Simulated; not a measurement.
**Collinear magnetic orders of CuNi3**

Aim: find out whether CuNi3 carries moments, and which collinear order costs least.

Main program and level: unnamed code; LDA; plane-wave spin-polarised DFT, collinear, default PAW files, self-consistent single point.

### 1. Starting point

The structure is tetragonal, space group I4/mmm (No. 139). Conventional cell: a = 3.512 Å, b = 3.512 Å, c = 6.938 Å, α = 90.00°, β = 90.00°, γ = 90.00°. Nearest to Cu lie 12 Ni at 2.47 to 2.48 Å. Nearest to Ni lie 4 Cu at 2.47 Å and 8 Ni at 2.47 to 2.48 Å. Ni has 8 Ni at 2.47 Å and 4 Cu at 2.48 Å nearest. Farther neighbours are not listed.

### 2. Run 1 (ferro +++)

The first start has every moment pointing the same way.

File input.yaml:

```yaml
crystal:
  lattice:
    - [-1.75621184, 1.75621184, 3.46917857]
    - [1.75621184, -1.75621184, 3.46917857]
    - [1.75621184, 1.75621184, -3.46917857]
  atoms:
    - { symbol: Cu, position: [0.0, 0.0, 0.0] }
    - { symbol: Ni, position: [0.75, 0.25, 0.5], spin: 1.0 }
    - { symbol: Ni, position: [0.25, 0.75, 0.5], spin: 1.0 }
    - { symbol: Ni, position: [0.5, 0.5, 0.0], spin: 1.0 }
magnetization:
  spin_polarized: true
kpoints:
  mp_grid: { grid: [18, 18, 18] }
hamiltonian:
  xc: lda
scf:
  occupations: { method: fermi_dirac, width: 0.1 }
  lower_state_search: "off"
checkpoint:
  write: ground.run
  compress: false
  write_wavefunctions: false
  write_every: 100000
```

Command:

```sh
> dft run input.yaml --threads 2 --pin off --max-ram 5120MiB --backend cpu --events-out ev --progress --plain --runs-dir out
```

Numbers of over 12 decimals in the logs are rounded to 6 here.

Output:

```text
Engine: dft, aarch64-unknown-linux-gnu
Pseudopotentials: kind: paw
Pseudopotential: Cu, paw, valence charge 19, recommended cutoff 420 eV (normal), Cu.paw
Pseudopotential: Ni, paw, valence charge 18, recommended cutoff 420 eV (normal), Ni.paw
Functional definition: SPW92
  exchange = slater_x
  correlation = pw_c
Crystal: 4 atoms, lattice volume = 42.800 Å³
Basis set: ecut = 420 eV, 819 PW (Γ)
Bands: 46, of which v1, the nominal top of the filled ones, is band 37 counted from 1 (36 counted from 0)
Symmetry: 16 space group operations
Space group: I4/mmm (ITA 139), of the structure as read, at distance tolerance 3.5e-5 Å
Magnetic group: BNS 139.531 (UNI 1191), of the structure as read, at distance tolerance 3.5e-5 Å
k-points: 480 of 5832
Non-local potential: Cu, projectors of the file, l = 0: 3, l = 1: 2, l = 2: 3, l = 3: 1
Non-local potential: Ni, projectors of the file, l = 0: 3, l = 1: 2, l = 2: 3, l = 3: 1
PAW form: soft (Blöchl's): semilocal exchange-correlation on the pseudo side does not see the compensation charge
PAW frozen core: Cu, regenerated for the run's functional, and the local potential with it (the file was generated under x = pbe(κ = 0.804, μ = 0.219515), c = pbe(β = 0.066725))
PAW frozen core: Ni, regenerated for the run's functional, and the local potential with it (the file was generated under x = pbe(κ = 0.804, μ = 0.219515), c = pbe(β = 0.066725))
PAW one-centre angular grid: Cu, 590 points (default); XC on 64 Gauss nodes
PAW one-centre angular grid: Ni, 590 points (default); XC on 64 Gauss nodes
Initial density: superposition of atomic densities (chi_scale 0.1, normalization cell)
Starting moments: Σ|m| = 3 μB on 3 of 4 sites
Initial wavefunctions: pseudopotential atomic-orbital guess
Functional: x = slater, c = lda
SCF iter   1: F=—  HF=-23885.803465 eV  |F-HF|=—  |Δ(HF+E_count)|=         —  Δρ=4.47e-1 (↑3.34e-1 ↓4.47e-1)  dr2=2.10e2  dr2_m=4.32e0  M=0.609 μB ∫|m|=0.699 μB  β_m=0.30  ethr=3.10e-3  ⟨swp⟩=4.8  Hψ=135758  notcnv=0  defer=842
preconditioner: auto → Kerker (q_TF=auto, 2.982 Å⁻¹)  [metal: Δε(μ)=0.000 eV  Ē_g=10.461 eV  σ=0.100 eV  W_gap=0.00  n_scr=14 (ndim 8)  ℏωp=36.3 eV  f_vac=0.000  D(μ)=7.66/eV (n_scr^D=130)]
spin=Collinear: Kerker preconditioning applied to the charge; magnetization (m = ρ↑ − ρ↓) channel mixes plain (no charge-response kernel on spin).
SCF iter   2: F=—  HF=-23888.706556 eV  |F-HF|=—  |Δ(HF+E_count)|=    2.90e0  Δρ=2.19e-1 (↑2.08e-1 ↓2.19e-1)  dr2=4.15e1  dr2_m=4.92e-2  M=1.894 μB ∫|m|=2.003 μB  β_m=0.30  ethr=3.10e-3  ⟨swp⟩=4.0  Hψ=139553  notcnv=0  defer=1893
SCF iter   3: F=—  HF=-23876.469737 eV  |F-HF|=—  |Δ(HF+E_count)|=    1.22e1  Δρ=7.22e-2 (↑6.96e-2 ↓7.22e-2)  dr2=4.00e0  dr2_m=3.68e-2  M=1.690 μB ∫|m|=1.831 μB  β_m=0.30  ethr=3.10e-3  ⟨swp⟩=3.0  Hψ=119881  notcnv=0  defer=1973
SCF iter   4: F=—  HF=-23875.645025 eV  |F-HF|=—  |Δ(HF+E_count)|=   8.25e-1  Δρ=1.81e-2 (↑1.50e-2 ↓1.81e-2)  dr2=1.25e-1  dr2_m=6.72e-2  M=1.553 μB ∫|m|=1.705 μB  β_m=0.30  ethr=3.10e-3  ⟨swp⟩=2.4  Hψ=94396  notcnv=0  defer=2237
SCF iter   5: F=—  HF=-23875.744509 eV  |F-HF|=—  |Δ(HF+E_count)|=   9.95e-2  Δρ=2.06e-2 (↑9.89e-3 ↓2.06e-2)  dr2=2.27e-1  dr2_m=5.13e-2  M=1.509 μB ∫|m|=1.671 μB  β_m=0.30  ethr=1.71e-4  ⟨swp⟩=2.0  Hψ=92871  notcnv=0  defer=2290
SCF iter   6: F=—  HF=-23875.753360 eV  |F-HF|=—  |Δ(HF+E_count)|=   8.85e-3  Δρ=1.11e-2 (↑6.54e-3 ↓1.11e-2)  dr2=3.33e-2  dr2_m=2.72e-2  M=1.485 μB ∫|m|=1.650 μB  β_m=0.30  ethr=1.71e-4  ⟨swp⟩=2.0  Hψ=46615  notcnv=0  defer=2290
SCF iter   7: F=—  HF=-23875.785064 eV  |F-HF|=—  |Δ(HF+E_count)|=   3.17e-2  Δρ=1.09e-2 (↑1.09e-2 ↓1.03e-2)  dr2=9.03e-2  dr2_m=1.19e-2  M=1.483 μB ∫|m|=1.651 μB  β_m=1.00  ethr=4.56e-5  ⟨swp⟩=2.0  Hψ=82789  notcnv=0  defer=2290
SCF iter   8: F=—  HF=-23875.774486 eV  |F-HF|=—  |Δ(HF+E_count)|=   1.06e-2  Δρ=4.78e-3 (↑4.78e-3 ↓3.66e-3)  dr2=1.43e-2  dr2_m=1.02e-3  M=1.445 μB ∫|m|=1.627 μB  β_m=0.30  ethr=4.56e-5  ⟨swp⟩=1.0  Hψ=51654  notcnv=0  defer=2287
SCF iter   9: F=—  HF=-23875.770872 eV  |F-HF|=—  |Δ(HF+E_count)|=   3.61e-3  Δρ=5.81e-3 (↑3.33e-3 ↓5.81e-3)  dr2=1.97e-2  dr2_m=2.38e-3  M=1.425 μB ∫|m|=1.604 μB  β_m=0.30  ethr=1.96e-5  ⟨swp⟩=2.1  Hψ=55252  notcnv=0  defer=2287
Mixer restart at iter 9: flushing history
spin-set hold released at iteration 9 (site moments contracting): the magnetisation degrees of freedom join the quasi-Newton model from the next iteration; the mixer history was flushed
[...]
SCF iter  14: F=—  HF=-23875.773403 eV  |F-HF|=—  |Δ(HF+E_count)|=   1.08e-3  Δρ=1.87e-3 (↑1.10e-3 ↓1.87e-3)  dr2=1.72e-3  dr2_m=1.93e-4  M=1.346 μB ∫|m|=1.505 μB  β_m=0.57  ethr=1.51e-6  ⟨swp⟩=2.0  Hψ=63141  notcnv=0  defer=2287
SCF iter  15: F=—  HF=-23875.772997 eV  |F-HF|=—  |Δ(HF+E_count)|=   4.07e-4  Δρ=4.01e-4 (↑4.01e-4 ↓1.70e-4)  dr2=9.40e-5  dr2_m=1.41e-5  M=1.340 μB ∫|m|=1.498 μB  β_m=0.60  ethr=1.51e-6  ⟨swp⟩=2.0  Hψ=78640  notcnv=0  defer=2287
SCF iter  16: F=—  HF=-23875.773056 eV  |F-HF|=—  |Δ(HF+E_count)|=   5.95e-5  Δρ=1.88e-4 (↑9.65e-5 ↓1.88e-4)  dr2=6.71e-6  dr2_m=5.37e-6  M=1.332 μB ∫|m|=1.488 μB  β_m=0.80  ethr=1.29e-7  ⟨swp⟩=2.0  Hψ=58524  notcnv=0  defer=2287
SCF iter  17: F=—  HF=-23875.773070 eV  |F-HF|=—  |Δ(HF+E_count)|=   1.37e-5  Δρ=5.85e-5 (↑4.15e-5 ↓5.85e-5)  dr2=1.94e-6  dr2_m=1.34e-7  M=1.329 μB ∫|m|=1.483 μB  β_m=0.90  ethr=9.19e-9  ⟨swp⟩=2.0  Hψ=77069  notcnv=0  defer=2287
SCF iter  18: F=—  HF=-23875.773070 eV  |F-HF|=—  |Δ(HF+E_count)|=   9.69e-8  Δρ=2.87e-5 (↑1.85e-5 ↓2.87e-5)  dr2=6.95e-7  dr2_m=2.49e-8  M=1.330 μB ∫|m|=1.484 μB  β_m=0.95  ethr=2.65e-9  ⟨swp⟩=2.1  Hψ=56200  notcnv=0  defer=2287
iter 19 did not close the SCF: its close was put off for a magnetic moment that had not settled (scf_convergence_deferred on its scf_iter line)
SCF iter  19: F=-23875.773070 eV  HF=-23875.773070 eV  |F-HF|=6.05e-8  |Δ(HF+E_count)|=   7.02e-8  Δρ=1.03e-5 (↑3.00e-6 ↓1.03e-5)  dr2=5.53e-8  dr2_m=5.81e-9  M=1.329 μB ∫|m|=1.484 μB  β_m=0.83  ethr=1.37e-10  ⟨swp⟩=2.0  Hψ=120267  notcnv=0
iter 20 met the thresholds in force, and the SCF goes on: an eigenvalue changes by 0.96 meV, over its tolerance of 0.50 meV (output.eigenvalues, Limitations)
SCF iter  20: F=-23875.773070 eV  HF=-23875.773070 eV  |F-HF|=2.38e-8  |Δ(HF+E_count)|=   3.33e-9  Δρ=5.45e-6 (↑4.10e-6 ↓5.45e-6)  dr2=2.56e-8  dr2_m=2.09e-10  M=1.329 μB ∫|m|=1.484 μB  β_m=0.86  ethr=7.57e-11  ⟨swp⟩=1.1  Hψ=106818  notcnv=0
SCF iter  21: F=-23875.773070 eV  HF=-23875.773070 eV  |F-HF|=1.29e-8  |Δ(HF+E_count)|=   1.44e-9  Δρ=4.66e-6 (↑1.93e-6 ↓4.66e-6)  dr2=1.29e-8  dr2_m=8.52e-10  M=1.329 μB ∫|m|=1.484 μB  ethr=3.51e-11  ⟨swp⟩=1.3  Hψ=90711  notcnv=0
SCF 1 converged in 21 iterations: F = -23875.773070 eV  dr2 = 1.29e-8
  greatest PAW one-centre occupation: 1.002 electrons in one spin orbital (limit 2), on the Ni atom at site 2 (counted from 0), in its partial waves of l = 1
SCF converged after 21 iterations
an eigenvalue changed by more than its tolerance at an iteration that met the thresholds in force, so the SCF went on 1 time: the last check found none over its tolerance
Magnetization: 1.3294 μB (37.1647 up, 35.8353 down)
Absolute magnetization: 1.4857 μB (∫|ρ↑−ρ↓|, with the PAW one-centre terms)
Spin contamination: 0.0121 ħ² per cell (⟨S²⟩ above its minimum at these occupations)
Per-site moments (μB) at R_I (Å): [(0.023000, 1.018222), (0.450862, 1.018222), (0.450862, 1.018222), (0.465826, 1.018222)]
Free energy (F): -23875.773070 eV
Harris-Foulkes:  -23875.773070 eV  (|F-HF|=1.29e-8)
Internal energy: -23875.589132 eV  (E = F + TS)
E sigma→0 (E₀):  -23875.681101 eV
Entropy (-TS):   -0.183938 eV (-45.984 meV/atom)
Fermi energy:    18.054891 eV
--- Per-component energies (eV) ---
  E_band       = -1170.194264
  E_kinetic    = 1152.345434
  E_local      = -14115.236725  (includes V_loc(G=0)·N_el)
  E_nonlocal   = 2309.207915
  E_hartree    = 5977.603023
  E_xc         = -344.166760
  E_vxc        = -445.769781  (∫ρ·V_xc dr)
  E_paw        = -6281.114661  (= ΣΔE_a)
  E_vpaw       = -2025.940977  (= ΣTr[D̂ρ^β])
  E_aug_tail   = 0.001614  (compensation charges beyond the density's cutoff)
  E_ewald      = -12575.980995
  E_core_change = 1.752021  (= ΣΔE_core)
  E_smearing   = -0.183938  (= −TS)
  E_closure    = 0.000000  (closes the sum)
  Σ components = -23875.773070   (vs F -23875.773070, Δ=0.00e0)
```

Wall time 87 s (2 threads of Arm Neoverse V2, shared host); peak memory 1.3 GiB; 2.9 min of CPU time.

Site moment by atom:

| atom | site moment (μB) |
| --- | --- |
| Cu1 | 0.023 |
| Ni2 | 0.451 |
| Ni3 | 0.451 |
| Ni4 | 0.466 |

The run ends ferromagnetic, with moments up to 0.466 μB.

### 3. Order 2, typed as antiferro q=(0,1/2,0) +−+−+−

Wavevectors q are in fractions of the reciprocal vectors of the first cell as typed.

Opposed moments come next; the k mesh has the same density, so that energies compare.

This order needs a doubled cell of 8 atoms.

input.yaml, the sections that differ from step 2:

```yaml
crystal:
  lattice:
    - [-1.75621184, 1.75621184, 3.46917857]
    - [3.51242368, -3.51242368, 6.93835714]
    - [1.75621184, 1.75621184, -3.46917857]
  atoms:
    - { symbol: Cu, position: [0.0, 0.0, 0.0] }
    - { symbol: Cu, position: [0.0, 0.5, 0.0] }
    - { symbol: Ni, position: [0.75, 0.125, 0.5], spin: 1.0 }
    - { symbol: Ni, position: [0.75, 0.625, 0.5], spin: -1.0 }
    - { symbol: Ni, position: [0.25, 0.375, 0.5], spin: 1.0 }
    - { symbol: Ni, position: [0.25, 0.875, 0.5], spin: -1.0 }
    - { symbol: Ni, position: [0.5, 0.25, 0.0], spin: 1.0 }
    - { symbol: Ni, position: [0.5, 0.75, 0.0], spin: -1.0 }
kpoints:
  mp_grid: { grid: [18, 9, 18] }
# magnetization, hamiltonian, scf, checkpoint: as in step 2
```

Output:

```text
Engine: dft, aarch64-unknown-linux-gnu
Pseudopotentials: kind: paw
Pseudopotential: Cu, paw, valence charge 19, recommended cutoff 420 eV (normal), Cu.paw
Pseudopotential: Ni, paw, valence charge 18, recommended cutoff 420 eV (normal), Ni.paw
Functional definition: SPW92
  exchange = slater_x
  correlation = pw_c
Crystal: 8 atoms, lattice volume = 85.599 Å³
Basis set: ecut = 420 eV, 1653 PW (Γ)
Bands: 92, of which v1, the nominal top of the filled ones, is band 73 counted from 1 (72 counted from 0)
Symmetry: 4 space group operations
Space group: C2/m (ITA 12), of the structure as read, at distance tolerance 4.4e-5 Å
Magnetic group: BNS 12.63 (UNI 70), of the structure as read, at distance tolerance 4.4e-5 Å
k-points: 775 of 2916
Non-local potential: Cu, projectors of the file, l = 0: 3, l = 1: 2, l = 2: 3, l = 3: 1
Non-local potential: Ni, projectors of the file, l = 0: 3, l = 1: 2, l = 2: 3, l = 3: 1
PAW form: soft (Blöchl's): semilocal exchange-correlation on the pseudo side does not see the compensation charge
PAW frozen core: Cu, regenerated for the run's functional, and the local potential with it (the file was generated under x = pbe(κ = 0.804, μ = 0.219515), c = pbe(β = 0.066725))
PAW frozen core: Ni, regenerated for the run's functional, and the local potential with it (the file was generated under x = pbe(κ = 0.804, μ = 0.219515), c = pbe(β = 0.066725))
PAW one-centre angular grid: Cu, 590 points (default); XC on 64 Gauss nodes
PAW one-centre angular grid: Ni, 590 points (default); XC on 64 Gauss nodes
Initial density: superposition of atomic densities (chi_scale 0.1, normalization cell)
Starting moments: Σ|m| = 6 μB on 6 of 8 sites
Starting magnetic order: antiferromagnet; a translation exchanges its spin sublattices: spin-degenerate at every k-point
Initial wavefunctions: pseudopotential atomic-orbital guess
Functional: x = slater, c = lda
SCF iter   1: F=—  HF=-47771.443367 eV  |F-HF|=—  |Δ(HF+E_count)|=         —  Δρ=3.94e-1 (↑3.94e-1 ↓3.94e-1)  dr2=4.21e2  dr2_m=8.22e0  M=0.000 μB ∫|m|=0.854 μB  β_m=0.30  ethr=1.00e-1  ⟨swp⟩=5.3  Hψ=206357  notcnv=0
preconditioner: auto → Kerker (q_TF=auto, 2.982 Å⁻¹)  [metal: Δε(μ)=0.000 eV  Ē_g=10.421 eV  σ=0.100 eV  W_gap=0.00  n_scr=30 (ndim 8)  ℏωp=36.3 eV  f_vac=0.000  D(μ)=15.64/eV (n_scr^D=266)]
spin=Collinear: Kerker preconditioning applied to the charge; magnetization (m = ρ↑ − ρ↓) channel mixes plain (no charge-response kernel on spin).
SCF iter   2: F=—  HF=-47777.159260 eV  |F-HF|=—  |Δ(HF+E_count)|=    5.72e0  Δρ=2.12e-1 (↑2.12e-1 ↓2.12e-1)  dr2=8.17e1  dr2_m=2.47e-1  M=0.000 μB ∫|m|=3.280 μB  β_m=0.30  ethr=1.00e-1  ⟨swp⟩=3.8  Hψ=166860  notcnv=0  defer=19
iter 3 solved again at ethr=5.59e-3 eV; its pass at ethr=5.60e-2 eV (dr2=8.16e0 eV) is discarded
SCF iter   3: F=—  HF=-47752.769917 eV  |F-HF|=—  |Δ(HF+E_count)|=    2.44e1  Δρ=7.34e-2 (↑7.34e-2 ↓7.34e-2)  dr2=8.01e0  dr2_m=3.43e-1  M=0.000 μB ∫|m|=2.843 μB  β_m=0.30  ethr=5.59e-3  ⟨swp⟩=2.5  Hψ=295762  notcnv=0  defer=43
SCF iter   4: F=—  HF=-47751.160243 eV  |F-HF|=—  |Δ(HF+E_count)|=    1.61e0  Δρ=2.41e-2 (↑2.41e-2 ↓2.41e-2)  dr2=2.89e-1  dr2_m=3.82e-1  M=0.000 μB ∫|m|=2.514 μB  β_m=0.30  ethr=5.48e-3  ⟨swp⟩=3.6  Hψ=167280  notcnv=0  defer=75
SCF iter   5: F=—  HF=-47751.364803 eV  |F-HF|=—  |Δ(HF+E_count)|=   2.05e-1  Δρ=2.11e-2 (↑2.11e-2 ↓2.11e-2)  dr2=2.71e-1  dr2_m=2.92e-1  M=0.000 μB ∫|m|=2.353 μB  β_m=0.30  ethr=1.98e-4  ⟨swp⟩=3.8  Hψ=181510  notcnv=0  defer=252
SCF iter   6: F=—  HF=-47751.402511 eV  |F-HF|=—  |Δ(HF+E_count)|=   3.77e-2  Δρ=1.66e-2 (↑1.66e-2 ↓1.66e-2)  dr2=3.63e-2  dr2_m=2.07e-1  M=0.000 μB ∫|m|=2.240 μB  β_m=0.30  ethr=1.86e-4  ⟨swp⟩=2.2  Hψ=140685  notcnv=0  defer=87
SCF iter   7: F=—  HF=-47751.471667 eV  |F-HF|=—  |Δ(HF+E_count)|=   6.92e-2  Δρ=1.64e-2 (↑1.64e-2 ↓1.64e-2)  dr2=1.72e-1  dr2_m=1.50e-1  M=0.000 μB ∫|m|=2.138 μB  β_m=0.30  ethr=2.48e-5  ⟨swp⟩=3.4  Hψ=174805  notcnv=0  defer=119
SCF iter   8: F=—  HF=-47751.457848 eV  |F-HF|=—  |Δ(HF+E_count)|=   1.38e-2  Δρ=1.32e-2 (↑1.32e-2 ↓1.32e-2)  dr2=2.81e-2  dr2_m=1.25e-1  M=0.000 μB ∫|m|=2.014 μB  β_m=0.30  ethr=2.48e-5  ⟨swp⟩=2.1  Hψ=130151  notcnv=0  defer=61
SCF iter   9: F=—  HF=-47751.456930 eV  |F-HF|=—  |Δ(HF+E_count)|=   9.18e-4  Δρ=1.30e-2 (↑1.30e-2 ↓1.30e-2)  dr2=7.13e-2  dr2_m=1.07e-1  M=0.000 μB ∫|m|=1.892 μB  β_m=0.30  ethr=1.92e-5  ⟨swp⟩=3.1  Hψ=152046  notcnv=0  defer=41
SCF iter  10: F=—  HF=-47751.465146 eV  |F-HF|=—  |Δ(HF+E_count)|=   8.22e-3  Δρ=1.15e-2 (↑1.15e-2 ↓1.15e-2)  dr2=4.53e-2  dr2_m=8.75e-2  M=0.000 μB ∫|m|=1.792 μB  β_m=0.30  ethr=1.92e-5  ⟨swp⟩=2.0  Hψ=129864  notcnv=0  defer=20
Mixer restart at iter 10: flushing history
spin-set hold released at iteration 10 (site moments contracting): the magnetisation degrees of freedom join the quasi-Newton model from the next iteration; the mixer history was flushed
SCF iter  11: F=—  HF=-47751.470955 eV  |F-HF|=—  |Δ(HF+E_count)|=   5.81e-3  Δρ=9.51e-3 (↑9.51e-3 ↓9.51e-3)  dr2=4.01e-3  dr2_m=6.96e-2  M=0.000 μB ∫|m|=1.707 μB  β_m=0.65  ethr=1.92e-5  ⟨swp⟩=3.0  Hψ=133265  notcnv=0  defer=8
SCF iter  12: F=—  HF=-47751.505421 eV  |F-HF|=—  |Δ(HF+E_count)|=   3.45e-2  Δρ=1.35e-2 (↑1.35e-2 ↓1.35e-2)  dr2=2.96e-1  dr2_m=5.10e-2  M=0.000 μB ∫|m|=1.432 μB  β_m=0.20  ethr=2.74e-6  ⟨swp⟩=4.0  Hψ=222819  notcnv=0  defer=7  recentre
SCF iter  13: F=—  HF=-47751.485963 eV  |F-HF|=—  |Δ(HF+E_count)|=   1.95e-2  Δρ=1.08e-2 (↑1.08e-2 ↓1.08e-2)  dr2=1.54e-1  dr2_m=4.65e-2  M=0.000 μB ∫|m|=1.515 μB  β_m=0.29  ethr=2.74e-6  ⟨swp⟩=4.0  Hψ=225073  notcnv=0  defer=1
Error: SIGTERM received: cancelled by the caller after 13 completed SCF iterations
```

Wall time 4.7 min (2 threads); peak memory 4.3 GiB.

Residual by cycle:

cycle, log10 residual and a bar from the least value:
```
        1        2.6 ##############################
        2        1.9 ##########################
        3        0.9 ####################
        4       -0.5 ###########
        5       -0.6 ###########
        6       -1.4 ######
        8       -1.6 #####
        9       -1.1 #######
       10       -1.3 ######
       11       -2.4 
       12       -0.5 ###########
       13       -0.8 #########
```

The run was cut off at its time limit.

After 13 cycles the residual stands at 0.15.

The program's message: “Error: SIGTERM received: cancelled by the caller after 13 completed SCF iterations”

### 4. Order 3, typed as antiferro q=(1/2,1/2,1/2) +−−++−

A self-consistent run from these starting moments shows which magnetic state they lead to.

This order needs a doubled cell of 8 atoms.

input.yaml, the sections that differ from step 3:

```yaml
crystal:
  lattice:
    - [-3.51242368, 3.51242368, 6.93835714]
    - [0.0, 0.0, 6.93835714]
    - [0.0, 3.51242368, 0.0]
  atoms:
    - { symbol: Cu, position: [0.0, 0.0, 0.0] }
    - { symbol: Cu, position: [0.5, 0.0, 0.0] }
    - { symbol: Ni, position: [0.0, 0.25, 0.5], spin: 1.0 }
    - { symbol: Ni, position: [0.5, 0.25, 0.5], spin: -1.0 }
    - { symbol: Ni, position: [0.5, 0.75, 0.5], spin: -1.0 }
    - { symbol: Ni, position: [0.0, 0.75, 0.5], spin: 1.0 }
    - { symbol: Ni, position: [0.0, 0.5, 0.0], spin: 1.0 }
    - { symbol: Ni, position: [0.5, 0.5, 0.0], spin: -1.0 }
kpoints:
  mp_grid: { grid: [9, 18, 18] }
# magnetization, hamiltonian, scf, checkpoint: as in step 3
```

Output:

```text
[...]
Free energy (F): -47751.501316 eV
[...]
Internal energy: -47751.023985 eV  (E = F + TS)
E sigma→0 (E₀):  -47751.262651 eV
Entropy (-TS):   -0.477331 eV (-59.666 meV/atom)
Fermi energy:    17.994694 eV
[...]
[key lines of the parts left out:]
SCF converged after 25 iterations
Magnetization: 0.0000 μB (73.0000 up, 73.0000 down)
```

It took 3.9 min on 2 threads; peak memory 3.7 GiB; 7.7 min of CPU time.

The site moment vanishes on all atoms.

The run ends non-magnetic by the rule used here (no moment over 0.15 μB; the largest is 0.000), 5.60 meV an atom above the first run in free energy.

(Continued in part 2 of 2.)

[Logs and program files are shortened in this print: banners, set-up blocks, solver, clock and traceback lines can be left out without a mark of their own.]

[Logs are printed without paths, hosts, clocks, repeated set-up lines and the standing remarks that a program may print on its own settings, such as how far it seeks lower states.]

[Hosts, paths, dates, database ids (printed as entryN), source tags and the programs' standing remarks are cut or masked in the printed files.]

[Where a cell is said to come from a database of computed structures, the database is the Materials Project.]
